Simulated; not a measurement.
# Optical spectrum of BeS, level by level

Settings are changed, step by step, from a base run on BeS. The cell comes from an older database entry, whose edges can differ from later determinations, mostly by under a per cent.

Program: an electronic-structure code. Level of theory: DFT, PBE, plane-wave PAW, default files, scalar-relativistic, independent-particle optical response without local fields. Results are calculated unless marked as measured.

The database entry behind the starting cell differs from later determinations by our own check (0.1 to 0.3 % short, probably kX units), so it need not match the best structure at ambient conditions.

In doubt: masses and optical values from hybrid runs of this build are listed as unsure, which bears on optical spectra.

## 1. Set-up

The structure is cubic, space group F-43m (No. 216). The conventional cell has a = 4.850 Å, b = 4.850 Å, c = 4.850 Å, α = 90.00°, β = 90.00°, γ = 90.00°. S has 4 Be at 2.10 Å nearest. Nearest to Be lie 4 S at 2.10 Å. Farther neighbours and most contacts between anions are not listed.

As a file:

```cif
data_structure
_symmetry_space_group_name_H-M 'F-43m'
_symmetry_Int_Tables_number 216
_cell_length_a 4.8500
_cell_length_b 4.8500
_cell_length_c 4.8500
_cell_angle_alpha 90.000
_cell_angle_beta 90.000
_cell_angle_gamma 90.000
_cell_volume 114.08
loop_
_atom_site_label
_atom_site_type_symbol
_atom_site_symmetry_multiplicity
_atom_site_Wyckoff_symbol
_atom_site_fract_x
_atom_site_fract_y
_atom_site_fract_z
_atom_site_occupancy
S1 S 4 c 0.25000 0.25000 0.25000 1
Be1 Be 4 a 0.00000 0.00000 0.00000 1
```

## 2. Spectrum

With the density converged, the vertical transitions are summed over the zone.

Contents of input.yaml:

```yaml
crystal:
  lattice:
    - [0.0, 2.425, 2.425]
    - [2.425, 0.0, 2.425]
    - [2.425, 2.425, 0.0]
  atoms:
    - { symbol: S, position: [0.75, 0.75, 0.75] }
    - { symbol: Be, position: [0.0, 0.0, 0.0] }
kpoints:
  mp_grid: { grid: [8, 8, 8] }
scf:
  occupations: { method: fixed }
hamiltonian:
  xc: pbe
  pseudopotentials: { kind: paw }
output:
  optics:
    e_range: [0, 20]
    de: 0.05
    sigma: 0.15
    nscf_kmesh: { grid: [11, 11, 11] }
    bands: auto
```

Command:

```bash
> dft run input.yaml --threads 2 --pin off --max-ram 5120MiB --backend cpu --events-out ev --progress --plain --runs-dir out
```

Numbers of over 12 decimals in the logs are rounded to 6 here.

What it wrote:

```text
[...]
Crystal: 2 atoms, lattice volume = 28.521 Å³
Basis set: ecut = 420 eV, 537 PW (Γ)
Bands: 8, of which v1, the nominal top of the filled ones, is band 4 counted from 1 (3 counted from 0)
[...]
Space group: F-43m (ITA 216), of the structure as read, at distance tolerance 3.1e-5 Å
k-points: 29 of 512 (time reversal used)
[...]
preconditioner: auto → none  [insulator: Δε(μ)=3.109 eV  Ē_g=12.793 eV  n_scr=0 (ndim 8)  ℏωp=19.7 eV  f_vac=0.000  ε∞_Penn≈3.4]
[...]
SCF 1 converged in 8 iterations: F = -996.963261 eV  dr2 = 1.22e-12
[...]
SCF converged after 8 iterations
Free energy (F): -996.963261 eV
[...]
Fermi energy:    5.339949 eV
[...]
(head of the table of spectra)
# eps_inf(xx yy zz) = 5.724091 5.724091 5.724091
# eps_inf_bands = all
# eps_inf_summed_bands(xx yy zz) = 5.716398 5.716398 5.716398
# eps_inf_completed(xx yy zz) = 5.724091 5.724091 5.724091
# k_sum = mesh_cells
# eps2_relative_error = 0.0006
# eps_inf_relative_error = 0.0037
# f_sum_n_eff(xx yy zz) = 6.938947 6.938947 6.938947 of n_electrons = 8.000000
# f_sum_n_eff_momentum_only(xx yy zz) = 9.044831 9.044831 9.044831
# n_bands = 23
# n_bands_set_by = photon_energy
# valid_up_to_ev = 33.872050
# evaluated_top_ev = 50.550000
# all_electron_strengths = true
# band_completion = completed
# lanczos_steps = 6
# wanted_up_to_ev = 25.647861
# change_inside_cells = 0.0000 (estimated)
```

It took 9.3 s on 2 threads of Arm Neoverse V1, shared host; peak memory 0.42 GiB; 18 s of CPU time.

This step gave:

| Item | Value |
| --- | --- |
| electronic dielectric constant ε∞, mean over x, y and z (by symmetry where fewer were run) | 5.724 |
| absorption onset, first axis (α over 10⁴ cm⁻¹, or the direct gap if that lies higher) | 5.652 eV |
| main peak of Im epsilon, first axis | 6.943 eV |
| least direct gap on the mesh | 5.652 eV |
| bands summed | 23 |
| spectra valid up to | 33.87 eV |
| program's estimate of the k-sum error in Im epsilon | 0.06 % |
| electrons in the f-sum | 6.939 |

Im ε, any direction against photon energy; read off at these points:

photon energy (eV), Im ε, any direction and a bar:
```
      5.0        0.0 
      5.5        0.4 
      6.0        9.2 ###########
      6.5       16.3 ####################
      7.0       24.5 ##############################
      7.5       14.1 #################
      8.0       10.9 #############
      8.5        8.5 ##########
      9.0        6.2 ########
      9.5        4.6 ######
     10.0        3.5 ####
     10.5        2.7 ###
     11.0        2.2 ###
     11.5        2.3 ###
     12.0        1.9 ##
     12.5        1.7 ##
     13.0        1.5 ##
     13.5        1.2 #
     14.0        1.0 #
     14.5        0.9 #
     15.0        0.8 #
     15.5        0.6 #
     16.0        0.6 #
     16.5        0.5 #
     17.0        0.5 #
     17.5        0.4 #
     18.0        0.4 
     18.5        0.3 
     19.0        0.3 
     19.5        0.4 
     20.0        0.4
```

The Im ε, any direction has its highest peak at 6.95 eV. 

## 3. Base functional on a coarse mesh, 8×8×8

To tell the functional's effect from that of the sum over k, the base functional is repeated as a sum at the points of a coarse mesh.

input.yaml, the sections that differ from step 2:

```yaml
kpoints:
  mp_grid: { grid: [6, 6, 6] }
scf:
  occupations: { method: fixed }
  n_extra_bands: 12
output:
  optics:
    e_range: [0, 15]
    de: 0.05
    sigma: 0.2
    nscf_kmesh: { grid: [8, 8, 8] }
    kdotp_interpolation: "off"
    bands: scf
# crystal, hamiltonian: as in step 2
```

What it wrote:

```text
[...]
Crystal: 2 atoms, lattice volume = 28.521 Å³
Basis set: ecut = 420 eV, 537 PW (Γ)
Bands: 16, of which v1, the nominal top of the filled ones, is band 4 counted from 1 (3 counted from 0)
[...]
k-points: 16 of 216 (time reversal used)
[...]
SCF 1 converged in 8 iterations: F = -996.960582 eV  dr2 = 8.80e-13
[...]
SCF converged after 8 iterations
Free energy (F): -996.960582 eV
[...]
Fermi energy:    5.341745 eV
[...]
(head of the table of spectra)
# eps_inf(xx yy zz) = 5.738071 5.738071 5.738071
# eps_inf_bands = summed_by_request
# eps_inf_summed_bands(xx yy zz) = 5.738071 5.738071 5.738071
# k_sum = mesh_points (output.optics.kdotp_interpolation: off)
# eps_inf_relative_error = 0.0115
# f_sum_n_eff(xx yy zz) = 6.815201 6.815201 6.815201 of n_electrons = 8.000000
# f_sum_n_eff_momentum_only(xx yy zz) = 8.889915 8.889915 8.889915
# n_bands = 16
# valid_up_to_ev = 23.500462
# evaluated_top_ev = 43.250000
# all_electron_strengths = true
```

Run time: 1.7 s. Hardware: 2 threads; peak memory 0.24 GiB.

This step gave:

| Property | Result |
| --- | --- |
| electronic dielectric constant ε∞, mean over x, y and z (by symmetry where fewer were run) | 5.738 |
| least direct gap on the mesh | 5.650 eV |
| bands summed | 16 |
| spectra valid up to | 23.50 eV |
| electrons in the f-sum | 6.815 |

The sum runs over mesh points 0.28 Å⁻¹ apart with no interpolation, so peaks are partly noise of the mesh and static values carry its error.

The runs together. Table of Im ε by photon energy; read off at these points:

| photon energy (eV) | base run | base functional on a coarse mesh, 8×8×8 |
| --- | --- | --- |
| 5.0 | 0 | 0 |
| 6.0 | 9.21 | 8.96 |
| 6.8 | 22.6 | 23.2 |
| 7.0 | 24.5 | 19.6 |
| 8.0 | 10.9 | 9.86 |
| 8.4 | 9.19 | 16.1 |
| 9.0 | 6.18 | 7.93 |
| 10.0 | 3.51 | 2.04 |
| 11.0 | 2.25 | 2.33 |
| 12.0 | 1.89 | 3.23 |
| 13.0 | 1.54 | 0.783 |
| 14.0 | 1.00 | 1.41 |
| 15.0 | 0.800 | 0.523 |
| 16.0 | 0.583 | - |
| 17.0 | 0.471 | - |
| 18.0 | 0.384 | - |
| 19.0 | 0.317 | - |
| 20.0 | 0.352 | - |

ε∞ goes from 5.72 to 5.74 and the least direct gap stays at 5.65 eV, in 18 % of the base run's time. The lines are 0.2 eV wide here and 0.15 eV there, which moves peaks by itself. This run lacks the estimate for the higher bands; the summed bands alone gave 5.72 in the other.

## 4. Hybrid HSE06

With a share of exact exchange the empty bands move up; the electron-hole attraction is still left out at this level.

This step: DFT, HSE06, plane-wave PAW, default files, scalar-relativistic, independent-particle optical response without local fields.

Changes to input.yaml since step 3:

```diff
@@ -14,3 +14,3 @@
 hamiltonian:
-  xc: pbe
+  xc: hse06
   pseudopotentials: { kind: paw }
@@ -22,3 +22,2 @@
     nscf_kmesh: { grid: [8, 8, 8] }
-    kdotp_interpolation: "off"
     bands: scf
```

What it wrote:

```text
[...]
Crystal: 2 atoms, lattice volume = 28.521 Å³
Basis set: ecut = 420 eV, 537 PW (Γ)
Bands: 16, of which v1, the nominal top of the filled ones, is band 4 counted from 1 (3 counted from 0)
[...]
k-points: 16 of 216 (time reversal used)
[...]
SCF 3 converged in 5 iterations: F = -997.771293 eV  dr2 = 4.04e-13
[...]
Free energy (F): -997.771293 eV
[...]
Fermi energy:    4.692599 eV
[...]
(head of the table of spectra)
# eps_inf(xx yy zz) = 4.852910 4.852910 4.852910
# eps_inf_bands = summed_by_request
# eps_inf_summed_bands(xx yy zz) = 4.852910 4.852910 4.852910
# k_sum = mesh_points (a hybrid's exchange is known at the k-points alone)
# f_sum_n_eff(xx yy zz) = 7.744086 7.744086 7.744086 of n_electrons = 8.000000
# f_sum_n_eff_momentum_only(xx yy zz) = 7.787999 7.787999 7.787999
# n_bands = 16
# valid_up_to_ev = 16.146542
# evaluated_top_ev = 46.900000
# all_electron_strengths = true
```

Run time: 5.3 min. Hardware: 2 threads; peak memory 0.71 GiB; 10 min of CPU time.

Numbers from this step:

* electronic dielectric constant ε∞, mean over x, y and z (by symmetry where fewer were run): 4.853
* least direct gap on the mesh: 6.870 eV
* spectra valid up to: 16.15 eV
* electrons in the f-sum: 7.744

The sum runs over mesh points 0.28 Å⁻¹ apart with no interpolation, so peaks are partly noise of the mesh and static values carry its error.

The Im ε has structure finer than the step of the table below, so its rows give means over 0.5 eV, whole bins alone (the curve runs from 0 to 15 eV). Peaks (eV: height): yardstick 6.85: 23.5, 7.60: 14.4, 8.45: 16.4; hybrid HSE06 8.10: 20.5, 8.90: 13.5, 9.90: 15.1, 12.95: 3.82.

The runs together. Table of Im ε by photon energy; means over each step:

| photon energy (eV) | yardstick | hybrid HSE06 |
| --- | --- | --- |
| 5.0 | 0.00167 | 0 |
| 5.5 | 1.83 | 0 |
| 6.0 | 10.3 | 0 |
| 6.5 | 17.6 | 0.262 |
| 7.0 | 17.9 | 5.25 |
| 7.5 | 11.5 | 13.4 |
| 8.0 | 10.5 | 17.9 |
| 8.5 | 15.2 | 9.75 |
| 9.0 | 7.78 | 11.4 |
| 9.5 | 1.77 | 10.5 |
| 10.0 | 2.15 | 13.5 |
| 10.5 | 1.83 | 5.63 |
| 11.0 | 2.44 | 1.64 |
| 11.5 | 2.95 | 2.15 |
| 12.0 | 2.86 | 1.74 |
| 12.5 | 1.76 | 2.14 |
| 13.0 | 0.961 | 3.29 |
| 13.5 | 1.31 | 2.48 |
| 14.0 | 1.18 | 2.15 |
| 14.5 | 0.518 | 0.994 |

Against “base functional on a coarse mesh, 8×8×8”: ε∞ goes from 5.74 to 4.85 and the least direct gap goes from 5.65 to 6.87 eV, at 189 times that run's time.

## 5. Static response, r2SCAN

Perturbation theory gives the static response with local fields and the functional's kernel, and it needs no empty bands.

This step: DFT, r2SCAN, plane-wave PAW, default files, scalar-relativistic, static field response by perturbation theory with local fields.

Contents of input.yaml:

```yaml
crystal:
  lattice:
    - [0.0, 2.425, 2.425]
    - [2.425, 0.0, 2.425]
    - [2.425, 2.425, 0.0]
  atoms:
    - { symbol: S, position: [0.75, 0.75, 0.75] }
    - { symbol: Be, position: [0.0, 0.0, 0.0] }
kpoints:
  mp_grid: { grid: [8, 8, 8] }
scf:
  occupations: { method: fixed }
hamiltonian:
  xc: r2scan
  pseudopotentials: { kind: paw }
dielectric: {}
```

What it wrote:

```text
[...]
Crystal: 2 atoms, lattice volume = 28.521 Å³
Basis set: ecut = 500 eV, 725 PW (Γ), exchange–correlation on 108×108×108 points (64 copies of the dense FFT grid, shifted against one another)
Bands: 8, of which v1, the nominal top of the filled ones, is band 4 counted from 1 (3 counted from 0)
[...]
k-points: 95 of 512 (irreducible under 4 space group operations, time reversal used)
[...]
SCF 1 converged in 7 iterations: F = -1001.594978 eV  dr2 = 5.76e-12
[...]
DFPT response loops at Γ: preconditioner auto → none (the input reference at scf.mixing.eps_inf says where Resta's filter doesn't serve); β = 0.50; Broyden in place of MSR1
[...]
Bands: 5, of which v1, the nominal top of the filled ones, is band 4 counted from 1 (3 counted from 0)
k-points: 60 of 512 (irreducible under 6 space group operations, time reversal used)
[...]
SCF 1 converged in 3 iterations: F = -1001.594983 eV  dr2 = 3.12e-9
[...]
SCF converged after 7 iterations
Free energy (F): -1001.594978 eV
[...]
Fermi energy:    5.131042 eV
[...]
ε∞ (high-frequency dielectric tensor):
[...]
solved inside a basis spanned on kpoints, on 8×8×8 k-points, its susceptibility summed on 12×12×12: ε∞ is read to err by 1.3e-2, Z* by 6.5e-3 e (field_mesh: kpoints solves on kpoints); Z* is corrected for what the basis lacks
```

Wall time 25 s (2 threads); peak memory 0.57 GiB; 49 s of CPU time.

Numbers from this step:

```
electronic dielectric constant ε∞, mean over x, y and z (by symmetry where fewer were run) : 4.958
```

ε∞ with local fields:

```
4.96 0.00 0.00
0.00 4.96 0.00
0.00 0.00 4.96
```

Diagonal elements. Born, by row:

| atom | Z*xx (e) | Z*yy (e) | Z*zz (e) |
| --- | --- | --- | --- |
| S1 | -1.654 | -1.654 | -1.654 |
| Be2 | 1.654 | 1.654 | 1.654 |

The ε∞ with local fields is isotropic, 4.96.

## 6. Volume, +2 %

How does the response follow a deformation of the cell?

This step: DFT, PBE, plane-wave PAW, default files, scalar-relativistic, independent-particle optical response without local fields.

Contents of input.yaml:

```yaml
crystal:
  lattice:
    - [0.0, 2.4410600707, 2.4410600707]
    - [2.4410600707, 0.0, 2.4410600707]
    - [2.4410600707, 2.4410600707, 0.0]
  atoms:
    - { symbol: S, position: [0.75, 0.75, 0.75] }
    - { symbol: Be, position: [0.0, 0.0, 0.0] }
kpoints:
  mp_grid: { grid: [8, 8, 8] }
scf:
  occupations: { method: fixed }
hamiltonian:
  xc: pbe
  pseudopotentials: { kind: paw }
output:
  optics:
    e_range: [0, 20]
    de: 0.05
    sigma: 0.15
    nscf_kmesh: { grid: [11, 11, 11] }
    bands: auto
```

What it wrote:

```text
[...]
Crystal: 2 atoms, lattice volume = 29.091 Å³
Basis set: ecut = 420 eV, 537 PW (Γ)
Bands: 8, of which v1, the nominal top of the filled ones, is band 4 counted from 1 (3 counted from 0)
[...]
k-points: 29 of 512 (time reversal used)
[...]
SCF 1 converged in 8 iterations: F = -996.965354 eV  dr2 = 8.91e-13
[...]
SCF converged after 8 iterations
Free energy (F): -996.965354 eV
[...]
Fermi energy:    5.114320 eV
[...]
(head of the table of spectra)
# eps_inf(xx yy zz) = 5.688388 5.688388 5.688388
# eps_inf_bands = all
# eps_inf_summed_bands(xx yy zz) = 5.680743 5.680743 5.680743
# eps_inf_completed(xx yy zz) = 5.688388 5.688388 5.688388
# k_sum = mesh_cells
# eps2_relative_error = 0.0006
# eps_inf_relative_error = 0.0037
# f_sum_n_eff(xx yy zz) = 6.935348 6.935348 6.935348 of n_electrons = 8.000000
# f_sum_n_eff_momentum_only(xx yy zz) = 9.040065 9.040065 9.040065
# n_bands = 23
# n_bands_set_by = photon_energy
# valid_up_to_ev = 33.522178
# evaluated_top_ev = 50.050000
# all_electron_strengths = true
# band_completion = completed
# lanczos_steps = 6
# wanted_up_to_ev = 25.411836
# change_inside_cells = 0.0000 (estimated)
```

Run time: 9.1 s. Hardware: 2 threads; peak memory 0.42 GiB.

Read-outs, printed or worked out from the files:

```
electronic dielectric constant ε∞, mean over x, y and z (by symmetry where fewer were run) : 5.688
absorption onset, first axis (α over 10⁴ cm⁻¹, or the direct gap if that lies higher)      : 5.660 eV
main peak of Im epsilon, first axis                                                        : 6.892 eV
least direct gap on the mesh                                                               : 5.660 eV
bands summed                                                                               : 23
spectra valid up to                                                                        : 33.52 eV
electrons in the f-sum                                                                     : 6.935
```

The atoms keep their fractional positions in the strained cell; they aren't relaxed.

(Continued in part 2 of 2.)

[Logs are printed without paths, hosts, clocks, repeated set-up lines and the standing remarks that a program may print on its own settings, such as how far it seeks lower states.]

[Hosts, paths, dates, database ids (printed as entryN), source tags and the programs' standing remarks are cut or masked in the printed files.]
